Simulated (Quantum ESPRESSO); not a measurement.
Records of electronic-structure calculations.

**Angle-resolved view of monolayer MgCl2**

The cell holds 3 atoms: 2 Cl and 1 Mg. Cell: a = 3.933 Å, b = 3.933 Å, c = 17.662 Å, α = 90.0°, β = 90.0°, γ = 90.0°. It derives from MgCl2. How the cell was made: sheets cut from a layered crystal; 1 sheet.; then relaxed. Regions: L1, 1 atom (1 Cl); L2, 1 atom (1 Mg); L3, 1 atom (1 Cl). Vacuum lies along c.

```yaml
method: DFT, PBEsol, plane waves, ultrasoft GBRV pseudopotentials, scalar-relativistic
program: Quantum ESPRESSO 7.5
settings_of_one_run: cutoff 544.2 eV, 8×8×1 k-mesh, fd occupations, smearing width 0.02 eV, gbrv-pbesol-1.5, 20 bands, photon energies (21.2, 100, 1486.7, 5950, 9251.7) eV, gaussian fwhm 0.45 eV, lorentzian fwhm at zero 0.2 eV, lorentzian slope 0.03 eV per eV, sample temperature 300 K, light unpolarised, analyser angle 54.7 deg from the beam (unpolarised) or the polarisation (linear), emission gaussian fwhm 0.5 eV, DOS method Gaussian
notes: The affinity uses the Kohn–Sham gap, which is too small, so the true affinity is lower and the true ionisation potential usually higher.
ionisation_potential: 8.05 eV
electron_affinity_kohn_sham: 2.77 eV
```

The valence top of monolayer MgCl2 lies 8.05 eV below the vacuum and the lowest empty level 2.77 eV. The gap on the path is indirect, from X to Γ.

Measured cost of this study's runs, whether or not they are used above (MgCl2, 3 atoms, cutoff 544.2 eV), on shared hosts:

| program | run | level | k-mesh | hardware | wall time |
| --- | --- | --- | --- | --- | --- |
| Quantum ESPRESSO's pw.x | relaxation of atoms | PBEsol+D3(BJ) | 6×6×1 | 4 MPI ranks of Intel Xeon Platinum 8259CL at 2.50GHz (Skylake/Cascade Lake) | 1.7 min |
| Quantum ESPRESSO's pw.x | SCF | PBEsol | 8×8×1 | 4 MPI ranks of Intel Xeon Platinum 8259CL at 2.50GHz (Skylake/Cascade Lake) | 30 s |
| Quantum ESPRESSO's pp.x and average.x | post-processing | PBEsol | 8×8×1 | 1 thread of Intel Xeon Platinum 8259CL at 2.50GHz (Skylake/Cascade Lake) | 4.1 s |
| Quantum ESPRESSO's projwfc.x | projections | PBEsol | 8×8×1 | 4 MPI ranks of Intel Xeon Platinum 8259CL at 2.50GHz (Skylake/Cascade Lake) | 1.8 s |
| Quantum ESPRESSO's pw.x | bands at fixed density | PBEsol | – | 4 MPI ranks of Intel Xeon Platinum 8259CL at 2.50GHz (Skylake/Cascade Lake) | 33 s |

Each time is that of one step. Some steps read the files of earlier runs, which need not all be listed here.

[Logs are printed without paths, hosts, clocks, repeated set-up lines and the standing remarks that a program may print on its own settings, such as how far it seeks lower states.]

[Hosts, paths, dates, database ids (printed as entryN), source tags and the programs' standing remarks are cut or masked in the printed files.]

[Maps of the electrostatic potential energy from the unnamed code leave out the sawtooth potential of an applied field or a dipole correction, so their vacuum need not be flat; work functions include it.]
